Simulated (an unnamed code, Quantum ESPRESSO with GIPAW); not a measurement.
# Shieldings and field gradients in SrAl2B2O7, part 2 of 2

The task is to compute the NMR parameters of SrAl2B2O7 site by site.

Quantum ESPRESSO with GIPAW; PBEsol.

So far. Step 3 (Magnetic response): An axis of order three or more runs through Sr, Al, O(2) and B, so two principal values coincide and the skew is ±1. In this run the largest span is that of O(1) (site symmetry 1), with principal values 85.1, 157.0 and 217.2 ppm.

## (4) Electric field gradients

11B, 27Al, 17O and 87Sr have a quadrupole moment, which couples to the field gradient and broadens the lines. The gradient is a property of the ground-state density and needs no response; it is taken from a second code that counts the whole PAW charge. C_Q = eQV_zz/h, with Q = 0.04059 barn for 11B, 0.1466 barn for 27Al, -0.02558 barn for 17O, 0.305 barn for 87Sr.

This step: DFT, PBEsol, plane-wave PAW, default files (PAW set soft_2), scalar-relativistic, field gradients (unnamed code), on the same atoms.

The gradients were asked for in a first single point on this cell, whose log ends:

```text
[... set-up, SCF cycles and energies left out ...]
--- PAW observables at the nuclei: V_zz in 10²¹ V/m², potentials from the cell's mean, atoms counted from 1 ---
  atom   1  Sr V_zz =    -6.822267   η = 0.0000   by run symmetry: allowed   C_q = -50.3133 MHz
  atom   2  Al V_zz =    -2.109040   η = 0.0000   by run symmetry: allowed   C_q = -7.4761 MHz
  atom   3  Al V_zz =    -2.109040   η = 0.0000   by run symmetry: allowed   C_q = -7.4761 MHz
  atom   4  O  V_zz =    +6.789096   η = 0.7325   by run symmetry: allowed   C_q = -4.1992 MHz
  atom   5  O  V_zz =    +6.789096   η = 0.7325   by run symmetry: allowed   C_q = -4.1992 MHz
  atom   6  O  V_zz =    +6.789096   η = 0.7325   by run symmetry: allowed   C_q = -4.1992 MHz
  atom   7  O  V_zz =    +6.789096   η = 0.7325   by run symmetry: allowed   C_q = -4.1992 MHz
  atom   8  O  V_zz =    +6.789096   η = 0.7325   by run symmetry: allowed   C_q = -4.1992 MHz
  atom   9  O  V_zz =    +6.789096   η = 0.7325   by run symmetry: allowed   C_q = -4.1992 MHz
  atom  10  O  V_zz =    +4.531633   η = 0.0000   by run symmetry: allowed   C_q = -2.8029 MHz
  atom  11  B  V_zz =    +2.449575   η = 0.0000   by run symmetry: allowed   C_q = +2.4042 MHz
  atom  12  B  V_zz =    +2.449575   η = 0.0000   by run symmetry: allowed   C_q = +2.4042 MHz
[the lines on potentials at the nuclei are left out]
```

Run time: 2.6 s. Hardware: 4 threads of Arm Neoverse V2, shared host; peak memory 0.5 GiB; 7.6 s of CPU time.

gipaw.x (job efg) gives them too; on PAW files it lacks the augmentation charge of neighbouring atoms. V_zz in 10²¹ V/m²:

```
site  unnamed  gipaw.x  η_Q, first  η_Q, second
  Sr  -6.822   -6.548        0.00         0.00
  Al  -2.109   -1.988        0.00         0.00
O(1)   6.789    6.704        0.73         0.76
O(2)   4.532    4.107        0.00         0.00
   B   2.450    2.527        0.00         0.00
```

Gradients over 0.05 agree within 10 %.

Among nuclei of half-integer spin the second-order effect is largest for 87Sr on Sr (spin 9/2, C_Q -50.31 MHz): at 9.4 T it moves the centre of gravity of the MAS line by -11613 ppm from δ_iso, and by a quarter of that at twice the field, by δ_Q = −(3/40)(C_Q/ν0)²(1 + η²/3)[I(I+1) − 3/4]/[I²(2I−1)²] × 10⁶ ppm with ν0 = 17.4 MHz. A line so broad is out of reach of MAS and is recorded static.

## (5) From shieldings to shifts

Spectra are read against a reference compound, and shifts rise as shieldings fall. A slope other than one corrects for the functional's tendency to overstate or understate differences of shielding.

Shifts follow from reference lines fitted to measured solids with this functional and these files. 11B: δ = (95.3 − σ) / 1.024, zero at BF3.Et2O, fitted to 5 measured values, from BN, Ca(BH4)2, CaSi2B2O8 and LiBH4, with a scatter of 1.9 ppm r.m.s., with σ taken with the shape term of a sphere (7.1 ppm here). Kinds of site that fitted badly were split off after the misses were seen, so the scatter is that of the points kept.

Covalently bonded atoms count as neighbours within 1.18 times the sum of their radii. Otherwise a cation's neighbours lie within 1.2 times its shortest bond (1.3 for large cations, each anion's radius taken off where they differ), and an anion's are the cations that count it.

```
site  atom no.  atoms in cell                         surroundings     bonds (Å)  δ_iso (ppm)  C_Q (MHz)   η_Q
  Sr         1              1                                 SrO6         2.578            -      -50.3  0.00
  Al         2              2                                 AlO4  1.68 to 1.73            -      -7.48  0.00
O(1)         4              6  bridging Al-O-B, 138°; 3 neighbours  1.39 to 2.58            -      -4.20  0.73
O(2)        10              1               bridging Al-O-Al, 180°         1.684            -      -2.80  0.00
   B        11              2                                  BO3         1.388         17.3       2.40  0.00
```

By surroundings the O shieldings are bridging Al-O-B: 153.1; bridging Al-O-Al: 251.0 ppm.

Simulated spectrum: 11B fast MAS, 9.4 T (128.4 MHz), central transition to second order, lines broadened by 0.5 ppm; rigid lattice, with dipolar and J couplings and satellite transitions left out.

(δ (ppm), intensity): (16.9, 0.00), (16.2, 0.00), (15.4, 0.01), (14.7, 0.07), (14.0, 1.00), (14.0, 0.99), (13.2, 0.52), (12.5, 0.40), (11.8, 0.35), (11.0, 0.31), (10.3, 0.29), (9.6, 0.28), (8.8, 0.27), (8.1, 0.27), (7.3, 0.28), (6.6, 0.29), (5.9, 0.31), (5.1, 0.36), (4.4, 0.46), (3.8, 0.76), (3.7, 0.71), (2.9, 0.07), (2.2, 0.05), (1.5, 0.05), (0.7, 0.05), (0.0, 0.04), (-0.7, 0.04), (-1.5, 0.04), (-2.2, 0.04), (-2.9, 0.04), (-3.7, 0.04), (-4.4, 0.03), (-5.1, 0.00), (-5.9, 0.00), (-6.6, 0.00), (-7.3, 0.00)

Most prominent maxima (ppm: height): 14.0: 1.00, 3.8: 0.76.

Simulated spectrum: 27Al fast MAS, 11.7 T (129.9 MHz), central transition to second order, lines broadened by 1 ppm; the axis counts ppm from the isotropic position of Al, as −Δσ; rigid lattice, with dipolar and J couplings and satellite transitions left out.

offset (ppm), intensity and a bar:
```
     -1.4       0.00 
     -3.1       0.00 
     -4.7       0.01 
     -6.4       0.18 #####
     -7.4       1.00 ##############################
     -8.0       0.80 ########################
     -9.6       0.45 ##############
    -11.3       0.36 ###########
    -12.9       0.32 ##########
    -14.5       0.29 #########
    -16.2       0.27 ########
    -17.8       0.26 ########
    -19.4       0.26 ########
    -21.1       0.26 ########
    -22.8       0.26 ########
    -24.3       0.27 ########
    -26.0       0.30 #########
    -27.7       0.34 ##########
    -29.2       0.43 #############
    -30.8       0.76 #######################
    -30.9       0.73 ######################
    -32.6       0.07 ##
    -34.1       0.05 ##
    -35.8       0.05 #
    -37.5       0.04 #
    -39.1       0.04 #
    -40.7       0.04 #
    -42.4       0.04 #
    -44.0       0.04 #
    -45.6       0.04 #
    -47.3       0.04 #
    -48.9       0.03 #
    -50.5       0.00 
    -52.2       0.00 
    -53.8       0.00 
    -55.4       0.00
```

Most prominent maxima (ppm: height): -7.4: 1.00, -30.8: 0.76.

Simulated spectrum: 17O fast MAS, 20 T (115.5 MHz), central transition to second order, lines broadened by 1.5 ppm; the axis counts ppm from the isotropic position of O(2), as −Δσ; rigid lattice, with dipolar and J couplings and satellite transitions left out.

offset (ppm), intensity and a bar:
```
    108.0       0.00 
    104.1       0.00 
    100.1       0.01 
     96.2       0.37 ###########
     92.5       0.54 ################
     88.6       0.93 ############################
     86.8       1.00 ##############################
     84.7       0.42 #############
     81.0       0.27 ########
     77.1       0.09 ###
     73.1       0.00 
     69.5       0.00 
     65.5       0.00 
     61.6       0.00 
     57.6       0.00 
     54.0       0.00 
     50.0       0.00 
     46.1       0.00 
     42.5       0.00 
     38.5       0.00 
     34.6       0.00 
     30.9       0.00 
     27.0       0.00 
     23.0       0.00 
     19.1       0.00 
     15.4       0.00 
     11.5       0.00 
      7.5       0.00 
      3.9       0.00 
     -0.1       0.04 #
     -1.9       0.34 ##########
     -4.0       0.26 ########
     -7.6       0.04 #
    -11.6       0.00 
    -15.5       0.00 
    -19.2       0.00
```

Most prominent maxima (ppm: height): 86.8: 1.00, -1.9: 0.34.

## (6) Results

| Item | Value |
| --- | --- |
| 11B shift | 17.3 ppm |
| 11B size of C_Q | 2.40 MHz |
| 27Al shielding without shape term | 486.0 ppm |
| 27Al size of C_Q | 7.48 MHz |
| 17O shielding without shape term | 153.1, 251.0 ppm |
| 17O size of C_Q | 4.20, 2.80 MHz |
| 87Sr shielding without shape term | 2910 ppm |
| 87Sr size of C_Q | 50.31 MHz |

**Reading.** 11B has one site (BO3), with isotropic shift 17.3 ppm and C_Q 2.40 MHz. No sound run at another cutoff or mesh is at hand, so convergence rests on the f-sum rule and on experience with these files. The scalar-relativistic files are used with non-relativistic response operators, which weighs most on the heavy atoms' own shieldings. In PBE checks against another PAW code, field gradients made this way came out 2 to 6 % larger on O (three silicas and corundum) and 10 % smaller on Al (corundum alone). This build of gipaw.x prints that it is not audited and that its numbers are no references by themselves. It also reports spline_ps as false although the input sets it; why was not traced. Without spin-orbit coupling, gradients at and beside the heavy atoms are unsure. The sphere term behind these shifts is unreliable in hexagonal and trigonal cells, by up to a few ppm.

[Banner, clock, file and message-heading lines were taken out of the pw.x and gipaw.x logs.]

[Logs are printed without paths, hosts, clocks, repeated set-up lines and the standing remarks that a program may print on its own settings, such as how far it seeks lower states.]

[Hosts, paths, dates, database ids (printed as entryN), source tags and the programs' standing remarks are cut or masked in the printed files.]

[Where no reference line passes its bar on scatter, no shift is given, so a measured shift of this compound may stand uncompared.]

[This study's Quantum ESPRESSO runs used a patched development version (8.0dev).]
